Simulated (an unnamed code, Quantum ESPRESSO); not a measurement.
## MoSe2 (model structure) sheet: optical absorption

A sheet has no bulk dielectric constant, so the results for MoSe2 (model structure) are given per area. The structure is a model built here, which may or may not match a known phase. The cell is first relaxed with the unnamed code.

Method: DFT, PBE, plane waves with norm-conserving potentials (PseudoDojo), scalar-relativistic, independent-particle optical response without local fields and without the non-local commutator, in Quantum ESPRESSO 7.5.

**1. The starting structure**

The cell holds 3 atoms: 1 Mo and 2 Se. Cell: a = 3.394 Å, b = 3.394 Å, c = 30.419 Å, α = 90.0°, β = 90.0°, γ = 60.0°. All S replaced by Se in a single layer of MoS2. Vacuum lies along c. The height across the vacuum is the one that the program set for its solve, not the one typed.

**2. Relaxation**

The structure was built or cut out here, so it is relaxed before any spectrum is computed.

This step: DFT, PBE, plane-wave PAW, default files, scalar-relativistic, relaxation (unnamed code).

Contents of input.yaml:

```yaml
crystal:
  lattice:
    - [3.3943956057, 0.0, 0.0]
    - [1.6971978029, 2.939632825, 0.0]
    - [0.0, 0.0, 19.08115]
  atoms:
    - { symbol: Mo, position: [0.6666666667, 0.6666666667, 0.5001731] }
    - { symbol: Se, position: [0.0, 0.0, 0.41327313] }
    - { symbol: Se, position: [0.0, 0.0, 0.58672687] }
  periodic: [true, true, false]
kpoints:
  mp_grid: { grid: [8, 8, 1] }
scf:
  occupations: { method: fermi_dirac, width: 0.05 }
hamiltonian:
  xc: pbe
output:
  forces: true
  stress: true
relax:
  f_tol: 0.02
  max_steps: 50
  cell: {}
```

Run with:

```bash
> dft run input.yaml --threads 4 --pin off --max-ram 8192MiB --backend cpu --events-out ev --progress --plain --runs-dir out
```

Numbers of over 12 decimals in the logs are rounded to 6 here.

The program printed:

```text
Warning: crystal.periodic: the lattice vector that does not repeat stood 0.000° off the slab's normal, 19.081 Å along it as the deck builds it. The run solves the slab on a vector along the normal, 30.419 Å long, with every atom where it was (on the deck's vector they left 15.77 Å outside them, and the widest stretch free of ions among them is 1.66 Å). A fractional position that the run reports is one of the run's ce [...]
crystal.periodic: the lattice vector that does not repeat stood 0.000° off the slab's normal, 19.081 Å along it as the deck builds it. The run solves the slab on a vector along the normal, 30.419 Å long, with every atom where it was (on the deck's vector they left 15.77 Å outside them, and the widest stretch free of ions among them is 1.66 Å). A fractional position that the run reports is one of the run's cell, which [...]
Engine: dft, aarch64-unknown-linux-gnu
Pseudopotentials: kind: paw
Pseudopotential: Mo, paw, valence charge 14, recommended cutoff 420 eV (normal), Mo.paw
Pseudopotential: Se, paw, valence charge 16, recommended cutoff 420 eV (normal), Se.paw
Functional definition: PBE
  parameter kappa = 0.804
  parameter beta = 0.066725
  exchange = pbe_x(kappa = kappa, mu = beta*pi^2/3)
  correlation = pbe_c(beta = beta)
Crystal: 3 atoms, lattice volume = 303.533 Å³
Basis set: ecut = 420 eV, 5957 PW (Γ), exchange–correlation on 48×48×432 points (8 copies of the dense FFT grid, shifted against one another)
Bands: 28, of which v1, the nominal top of the filled ones, is band 23 counted from 1 (22 counted from 0)
Symmetry: 6 space group operations
Space group: P3m1 (ITA 156), of the structure as read, at distance tolerance 6.7e-5 Å
k-points: 10 of 64 (time reversal used)
Non-local potential: Mo, projectors of the file, l = 0: 3, l = 1: 2, l = 2: 2, l = 3: 1
Non-local potential: Se, projectors of the file, l = 0: 2, l = 1: 2, l = 2: 3, l = 3: 1
PAW form: soft (Blöchl's): semilocal exchange-correlation on the pseudo side does not see the compensation charge
PAW one-centre angular grid: Mo, 590 points (default); XC on 64 Gauss nodes
PAW one-centre angular grid: Se, 590 points (default); XC on 64 Gauss nodes
Initial density: superposition of atomic densities (neutral atoms: chi_scale 0, normalization atom), corrected by the library's trained network
Initial wavefunctions: pseudopotential atomic-orbital guess
Functional: x = pbe(κ = 0.804, μ = 0.219515), c = pbe(β = 0.066725)
SCF iter   1: F=—  HF=-15896.181257 eV  |F-HF|=—  |Δ(HF+E_count)|=         —  Δρ=2.14e-3  dr2=5.47e-3  ethr=1.77e-3  ⟨swp⟩=13.5  Hψ=1828  notcnv=0
preconditioner: auto → Resta (q_TF=auto, 1.992 Å⁻¹)  ε∞=2.3  [insulator: Δε(μ)=1.456 eV  Ē_g=8.079 eV  σ=0.050 eV  W_gap=1.00  n_scr=18 (ndim 8)  ℏωp=9.0 eV  f_vac=0.768  D(μ)=0.00/eV (n_scr^D=0)  ε∞_Penn≈2.3  vacuum switching on, ρ_ref=4.7e-3 e/Å³]
SCF iter   2: F=—  HF=-15896.183603 eV  |F-HF|=—  |Δ(HF+E_count)|=   2.35e-3  Δρ=1.19e-3  dr2=1.78e-3  ethr=1.19e-5  ⟨swp⟩=3.8  Hψ=758  notcnv=0  defer=2
SCF iter   3: F=—  HF=-15896.185792 eV  |F-HF|=—  |Δ(HF+E_count)|=   2.19e-3  Δρ=7.52e-4  dr2=2.97e-3  ethr=3.86e-6  ⟨swp⟩=3.0  Hψ=426  notcnv=0  defer=2
SCF iter   4: F=—  HF=-15896.185887 eV  |F-HF|=—  |Δ(HF+E_count)|=   9.43e-5  Δρ=1.88e-4  dr2=1.72e-4  ethr=3.86e-6  ⟨swp⟩=2.9  Hψ=406  notcnv=0  defer=2
SCF iter   5: F=—  HF=-15896.185921 eV  |F-HF|=—  |Δ(HF+E_count)|=   3.41e-5  Δρ=4.21e-5  dr2=2.77e-5  ethr=3.74e-7  ⟨swp⟩=3.2  Hψ=489  notcnv=0  defer=2
SCF iter   6: F=—  HF=-15896.185904 eV  |F-HF|=—  |Δ(HF+E_count)|=   1.68e-5  Δρ=2.24e-5  dr2=1.01e-6  ethr=6.01e-8  ⟨swp⟩=2.6  Hψ=381  notcnv=0  defer=2
SCF iter   7: F=-15896.185905 eV  HF=-15896.185905 eV  |F-HF|=1.64e-8  |Δ(HF+E_count)|=   1.15e-6  Δρ=4.62e-6  dr2=7.95e-8  ethr=2.17e-10  ⟨swp⟩=5.9  Hψ=1566  notcnv=0
SCF 1 converged in 7 iterations: F = -15896.185905 eV  dr2 = 7.95e-8
  greatest PAW one-centre occupation: 1.000 electrons in one spin orbital (limit 2), on the Se atom at site 2 (counted from 0), in its partial waves of l = 2
relax step   1: F+E_penalty+E_count = -15896.18590511 eV  Δ(F+E_penalty+E_count) = +0.000e0 eV  max|allowed force component| = 2.094e-1 eV/Å  Δτ_max = 0.0000 Å  P = -3.057 N/m  Ω = 303.533 Å³  fix = [c, alpha, beta]  reactions: c -0.000 N/m  (7 SCF iters, dr2 threshold 1.00e-7 eV, accepted)
Crystal: 3 atoms, lattice volume = 286.546 Å³
Basis set: ecut = 420 eV, 5705 PW (Γ), exchange–correlation on 48×48×432 points (8 copies of the dense FFT grid, shifted against one another)
Initial density: handed on by an earlier stage of this run
Initial wavefunctions: those handed on with the density
iter 1 solved again at ethr=4.51e-5 eV; its pass at ethr=3.10e-3 eV (dr2=2.07e-2 eV) is discarded
SCF iter   1: F=—  HF=-15896.227270 eV  |F-HF|=—  |Δ(HF+E_count)|=         —  Δρ=1.49e-3  dr2=2.27e-2  ethr=4.51e-5  ⟨swp⟩=3.1  Hψ=2005  notcnv=0
preconditioner: auto → Resta (q_TF=auto, 2.011 Å⁻¹)  ε∞=2.2  [insulator: Δε(μ)=1.762 eV  Ē_g=8.337 eV  σ=0.050 eV  W_gap=1.00  n_scr=18 (ndim 8)  ℏωp=9.3 eV  f_vac=0.766  D(μ)=0.00/eV (n_scr^D=0)  ε∞_Penn≈2.2  vacuum switching on, ρ_ref=5.0e-3 e/Å³]
SCF iter   2: F=—  HF=-15896.224950 eV  |F-HF|=—  |Δ(HF+E_count)|=   2.32e-3  Δρ=1.57e-3  dr2=1.57e-2  ethr=4.51e-5  ⟨swp⟩=3.1  Hψ=451  notcnv=0
SCF iter   3: F=—  HF=-15896.223513 eV  |F-HF|=—  |Δ(HF+E_count)|=   1.44e-3  Δρ=6.81e-4  dr2=4.08e-3  ethr=3.41e-5  ⟨swp⟩=2.6  Hψ=398  notcnv=0
SCF iter   4: F=—  HF=-15896.223182 eV  |F-HF|=—  |Δ(HF+E_count)|=   3.31e-4  Δρ=3.39e-4  dr2=7.97e-4  ethr=8.87e-6  ⟨swp⟩=2.2  Hψ=341  notcnv=0
SCF iter   5: F=—  HF=-15896.223217 eV  |F-HF|=—  |Δ(HF+E_count)|=   3.45e-5  Δρ=1.96e-4  dr2=9.28e-4  ethr=1.73e-6  ⟨swp⟩=3.1  Hψ=407  notcnv=0
SCF iter   6: F=—  HF=-15896.223151 eV  |F-HF|=—  |Δ(HF+E_count)|=   6.60e-5  Δρ=3.89e-5  dr2=1.54e-5  ethr=1.73e-6  ⟨swp⟩=1.8  Hψ=300  notcnv=0
SCF iter   7: F=—  HF=-15896.223145 eV  |F-HF|=—  |Δ(HF+E_count)|=   5.59e-6  Δρ=2.16e-5  dr2=2.48e-6  ethr=3.36e-8  ⟨swp⟩=3.0  Hψ=563  notcnv=0
SCF iter   8: F=-15896.223145 eV  HF=-15896.223145 eV  |F-HF|=1.26e-7  |Δ(HF+E_count)|=   1.90e-7  Δρ=7.75e-6  dr2=2.68e-7  ethr=6.52e-10  ⟨swp⟩=5.2  Hψ=1479  notcnv=0
SCF 2 converged in 8 iterations: F = -15896.223145 eV  dr2 = 2.68e-7
  greatest PAW one-centre occupation: 1.000 electrons in one spin orbital (limit 2), on the Se atom at site 1 (counted from 0), in its partial waves of l = 2
relax step   2: F+E_penalty+E_count = -15896.22314467 eV  Δ(F+E_penalty+E_count) = -3.724e-2 eV  max|allowed force component| = 9.015e-2 eV/Å  Δτ_max = 0.0264 Å  P = +0.831 N/m  Ω = 286.546 Å³  energy of the carried Pulay correction = +4.399e-4 eV  fix = [c, alpha, beta]  reactions: c +0.000 N/m  (8 SCF iters, dr2 threshold 3.00e-7 eV, accepted)
Crystal: 3 atoms, lattice volume = 290.755 Å³
Basis set: ecut = 420 eV, 5777 PW (Γ), exchange–correlation on 48×48×432 points (8 copies of the dense FFT grid, shifted against one another)
iter 1 solved again at ethr=3.48e-6 eV; its pass at ethr=3.10e-3 eV (dr2=1.60e-3 eV) is discarded
SCF iter   1: F=—  HF=-15896.226790 eV  |F-HF|=—  |Δ(HF+E_count)|=         —  Δρ=5.73e-4  dr2=1.44e-3  ethr=3.48e-6  ⟨swp⟩=3.8  Hψ=2010  notcnv=0
preconditioner: auto → Resta (q_TF=auto, 2.006 Å⁻¹)  ε∞=2.2  [insulator: Δε(μ)=1.678 eV  Ē_g=8.284 eV  σ=0.050 eV  W_gap=1.00  n_scr=18 (ndim 8)  ℏωp=9.2 eV  f_vac=0.768  D(μ)=0.00/eV (n_scr^D=0)  ε∞_Penn≈2.2  vacuum switching on, ρ_ref=5.0e-3 e/Å³]
SCF iter   2: F=—  HF=-15896.226465 eV  |F-HF|=—  |Δ(HF+E_count)|=   3.25e-4  Δρ=2.81e-4  dr2=4.18e-4  ethr=3.12e-6  ⟨swp⟩=3.0  Hψ=428  notcnv=0
SCF iter   3: F=—  HF=-15896.226533 eV  |F-HF|=—  |Δ(HF+E_count)|=   6.77e-5  Δρ=2.22e-4  dr2=1.19e-3  ethr=9.09e-7  ⟨swp⟩=3.4  Hψ=473  notcnv=0  recentre
SCF iter   4: F=—  HF=-15896.226441 eV  |F-HF|=—  |Δ(HF+E_count)|=   9.17e-5  Δρ=8.68e-5  dr2=2.59e-5  ethr=9.09e-7  ⟨swp⟩=2.7  Hψ=344  notcnv=0
SCF iter   5: F=—  HF=-15896.226429 eV  |F-HF|=—  |Δ(HF+E_count)|=   1.24e-5  Δρ=7.12e-5  dr2=4.40e-5  ethr=5.63e-8  ⟨swp⟩=3.5  Hψ=553  notcnv=0
SCF iter   6: F=—  HF=-15896.226424 eV  |F-HF|=—  |Δ(HF+E_count)|=   5.17e-6  Δρ=1.05e-5  dr2=5.57e-7  ethr=5.63e-8  ⟨swp⟩=2.7  Hψ=345  notcnv=0
SCF iter   7: F=-15896.226424 eV  HF=-15896.226424 eV  |F-HF|=5.54e-8  |Δ(HF+E_count)|=   9.69e-9  Δρ=3.26e-6  dr2=3.32e-8  ethr=6.52e-10  ⟨swp⟩=7.1  Hψ=1250  notcnv=0
SCF 3 converged in 7 iterations: F = -15896.226424 eV  dr2 = 3.32e-8
relax step   3: F+E_penalty+E_count = -15896.22642380 eV  Δ(F+E_penalty+E_count) = -3.279e-3 eV  max|allowed force component| = 8.882e-2 eV/Å  Δτ_max = 0.0169 Å  P = +0.045 N/m  Ω = 290.755 Å³  energy of the carried Pulay correction = +3.286e-4 eV  fix = [c, alpha, beta]  reactions: c +0.000 N/m  (7 SCF iters, dr2 threshold 3.00e-7 eV, accepted)
[...]
relax step   4: F+E_penalty+E_count = -15896.22676617 eV  Δ(F+E_penalty+E_count) = -3.424e-4 eV  max|allowed force component| = 2.374e-2 eV/Å  Δτ_max = 0.0068 Å  P = -0.081 N/m  Ω = 290.511 Å³  energy of the carried Pulay correction = +3.350e-4 eV  fix = [c, alpha, beta]  reactions: c -0.000 N/m  (7 SCF iters, dr2 threshold 3.00e-7 eV, accepted)
[...]
relax step   5: F+E_penalty+E_count = -15896.22681016 eV  Δ(F+E_penalty+E_count) = -4.400e-5 eV  max|allowed force component| = 3.225e-4 eV/Å  Δτ_max = 0.0011 Å  P = -0.000 N/m  Ω = 290.355 Å³  energy of the carried Pulay correction = +3.391e-4 eV  fix = [c, alpha, beta]  reactions: c -0.000 N/m  (4 SCF iters, dr2 threshold 3.52e-8 eV, accepted)
Initial wavefunctions: pseudopotential atomic-orbital guess (no wavefunctions were taken with the density)
iter 1 solved again at ethr=4.64e-7 eV; its pass at ethr=3.10e-3 eV (dr2=2.14e-4 eV) is discarded
SCF iter   1: F=—  HF=-15896.226458 eV  |F-HF|=—  |Δ(HF+E_count)|=         —  Δρ=2.65e-5  dr2=3.07e-7  ethr=4.64e-7  ⟨swp⟩=6.1  Hψ=2958  notcnv=0
eigensolver tolerance schedule: the retry pair's looser diagonalisation over-reported the residual by 694.76 of it (diagonalisation noise at 0.12 of the residual, at the tolerance the schedule requests for it); recorded, not acted on — ethr = c·dr2/N_el stays at c = 1.0e-1
preconditioner: auto → Resta (q_TF=auto, 2.007 Å⁻¹)  ε∞=2.2  [insulator: Δε(μ)=1.693 eV  Ē_g=8.281 eV  σ=0.050 eV  W_gap=1.00  n_scr=18 (ndim 8)  ℏωp=9.2 eV  f_vac=0.767  D(μ)=0.00/eV (n_scr^D=0)  ε∞_Penn≈2.2  vacuum switching on, ρ_ref=5.0e-3 e/Å³]
SCF iter   2: F=—  HF=-15896.226448 eV  |F-HF|=—  |Δ(HF+E_count)|=   1.06e-5  Δρ=1.39e-5  dr2=9.97e-8  ethr=6.68e-10  ⟨swp⟩=5.1  Hψ=811  notcnv=0
SCF iter   3: F=—  HF=-15896.226448 eV  |F-HF|=—  |Δ(HF+E_count)|=   9.43e-8  Δρ=4.55e-6  dr2=3.02e-7  ethr=2.17e-10  ⟨swp⟩=2.9  Hψ=580  notcnv=0  recentre
SCF iter   4: F=—  HF=-15896.226448 eV  |F-HF|=—  |Δ(HF+E_count)|=   2.04e-8  Δρ=2.58e-6  dr2=2.79e-8  ethr=2.17e-10  ⟨swp⟩=3.0  Hψ=395  notcnv=0
SCF iter   5: F=—  HF=-15896.226448 eV  |F-HF|=—  |Δ(HF+E_count)|=   2.38e-9  Δρ=4.80e-7  dr2=1.24e-9  ethr=6.06e-11  ⟨swp⟩=2.7  Hψ=400  notcnv=0
SCF iter   6: F=—  HF=-15896.226448 eV  |F-HF|=—  |Δ(HF+E_count)|=  2.33e-10  Δρ=3.63e-7  dr2=5.82e-10  ethr=2.70e-12  ⟨swp⟩=3.9  Hψ=491  notcnv=0
SCF iter   7: F=—  HF=-15896.226448 eV  |F-HF|=—  |Δ(HF+E_count)|=  2.16e-10  Δρ=1.77e-7  dr2=1.23e-10  ethr=1.27e-12  ⟨swp⟩=1.6  Hψ=331  notcnv=0
SCF iter   8: F=-15896.226448 eV  HF=-15896.226448 eV  |F-HF|=5.82e-11  |Δ(HF+E_count)|=  2.71e-10  Δρ=3.54e-8  dr2=8.08e-12  ethr=1.00e-12  ⟨swp⟩=8.8  Hψ=1753  notcnv=0
SCF 6 converged in 8 iterations: F = -15896.226448 eV  dr2 = 8.08e-12
relax step   6: F+E_penalty+E_count = -15896.22644760 eV  Δ(F+E_penalty+E_count) = +3.626e-4 eV  max|allowed force component| = 3.290e-4 eV/Å  Δτ_max = 0.0000 Å  P = +0.001 N/m  Ω = 290.355 Å³  fix = [c, alpha, beta]  reactions: c +0.000 N/m  stress off target by 8.44e-4 N/m on what of the cell is left free  SCF on the basis re-selected at this cell (its energy is not comparable with the rows above)  (8 SCF iters)
basis re-selected at this cell: Δ(F+E_penalty+E_count) = +3.626e-4 eV, ΔP = +0.001 N/m vs the last step (what re-selecting the basis moved, of the pressure what is left beyond the Pulay correction that the steps carried, after the strain that the cell walked since its last selection, with what the two solves' SCF thresholds leave and, on support functions, any second-order correction that the steps lacked; it is no m [...]
SCF converged after 8 iterations
Free energy (F): -15896.226448 eV
Harris-Foulkes:  -15896.226448 eV  (|F-HF|=5.82e-11)
Internal energy: -15896.226448 eV  (E = F + TS)
E sigma→0 (E₀):  -15896.226448 eV
Entropy (-TS):   -0.000000 eV (-0.000 meV/atom)
Fermi energy:    -4.585996 eV
--- Per-component energies (eV) ---
  E_band       = -1611.344108
  E_kinetic    = 678.047616
  E_local      = -124055.467532  (includes V_loc(G=0)·N_el)
  E_nonlocal   = -1047.949067
  E_hartree    = 61473.164982
  E_xc         = -392.171913
  E_vxc        = -425.729395  (∫ρ·V_xc dr)
  E_paw        = -7024.175818  (= ΣΔE_a)
  E_vpaw       = 293.425121  (= ΣTr[D̂ρ^β])
  E_aug_tail   = -0.001127  (compensation charges beyond the density's cutoff)
  E_ewald      = 54472.326411
  E_smearing   = -0.000000  (= −TS)
  E_closure    = -0.000000  (closes the sum)
  Σ components = -15896.226448   (vs F -15896.226448, Δ=0.00e0)
--- Forces (eV/Å), atoms counted from 1 ---
  atom   1  Mo     0.00000000     0.00000000    -0.00032918
  atom   2  Se     0.00000000     0.00000000     0.00023415
  atom   3  Se     0.00000000     0.00000000     0.00009463
  max |Σ_I F_I| component: 3.97e-7 eV/Å
--- 2D stress c σ (N/m, compression-positive) ---
        0.000844       0.000000      -0.000000
        0.000000       0.000844      -0.000000
       -0.000000      -0.000000       0.000000
  P = ½ c Tr σ = 0.0008 N/m
--- Relaxed structure (5 steps of the walk, 5 accepted, 1 SCFs on fresh bases) ---
  F+E_penalty+E_count = -15896.22644760 eV   max|allowed force component| = 3.290e-4 eV/Å   (the final SCF, on the basis selected at the relaxed cell)
  cell:  # Å, volume = 290.3554 Å³
    - [3.319895, -2.823385141727666e-11, 0]
    - [1.659948, 2.875114, 0]
    - [0, 0, 30.419393662002]
  atoms:
    - { symbol: Mo, position: [0.666667, 0.666667, 0.313671] }
    - { symbol: Se, position: [2.4426978003232995e-17, 2.4916267534944813e-17, 0.258808] }
    - { symbol: Se, position: [2.4957689163014752e-17, 2.438555637516306e-17, 0.368534] }
```

Run time: 17 s. Hardware: 4 threads of Arm Neoverse N1, shared host; peak memory 0.62 GiB; 65 s of CPU time.

With the open boundary the program solves in a cell lengthened to 30.4 Å along the normal; volumes below are of that cell.

The steps of the relaxation:

| step | energy less that of the first step (eV) | largest force component (eV/Å) | volume (Å³) |
| --- | --- | --- | --- |
| 1 | 0.0000 | 0.2094 | 303.53 |
| 2 | -0.0372 | 0.0901 | 286.55 |
| 3 | -0.0405 | 0.0888 | 290.75 |
| 4 | -0.0409 | 0.0237 | 290.51 |
| 5 | -0.0409 | 0.0003 | 290.36 |
| 6* | -0.0405 | 0.0003 | 290.36 |

Relaxation steps marked * repeat the geometry before them on a plane-wave basis chosen anew for their cell, so energy and pressure can jump there.

The run keeps the 6 symmetry operations that it works with, so distortions that break them were not tested.

| cell as run | before | after | change |
| --- | --- | --- | --- |
| a (Å) | 3.394 | 3.320 | -2.2 % |
| b (Å) | 3.394 | 3.320 | -2.2 % |

The atoms that moved most (Å, along periodic axes as changes of fractional coordinates times the final cell, across vacuum about the mean position):

| atom | dx | dy | dz | length |
| --- | --- | --- | --- | --- |
| Se3 | 0.000 | 0.000 | 0.015 | 0.015 |
| Se2 | 0.000 | 0.000 | -0.013 | 0.013 |

The relaxed structure:

```
Mo Se
1.0
     3.31990    0.00000    0.00000
     1.65995    2.87511    0.00000
     0.00000    0.00000   30.41939
Mo Se
1 2
Cartesian
  3.3199 1.9167 9.5417
  0.0000 0.0000 7.8728
  0.0000 0.0000 11.2106
```

The relaxation ends with a largest force component of 3.3e-4 eV/Å.

[end of part 1 of 4]

[Machine, clock, banner and «Message from routine» lines are left out of the logs.]

[Logs are printed without paths, hosts, clocks, repeated set-up lines and the standing remarks that a program may print on its own settings, such as how far it seeks lower states.]

[Hosts, paths, dates, database ids (printed as entryN), source tags and the programs' standing remarks are cut or masked in the printed files.]
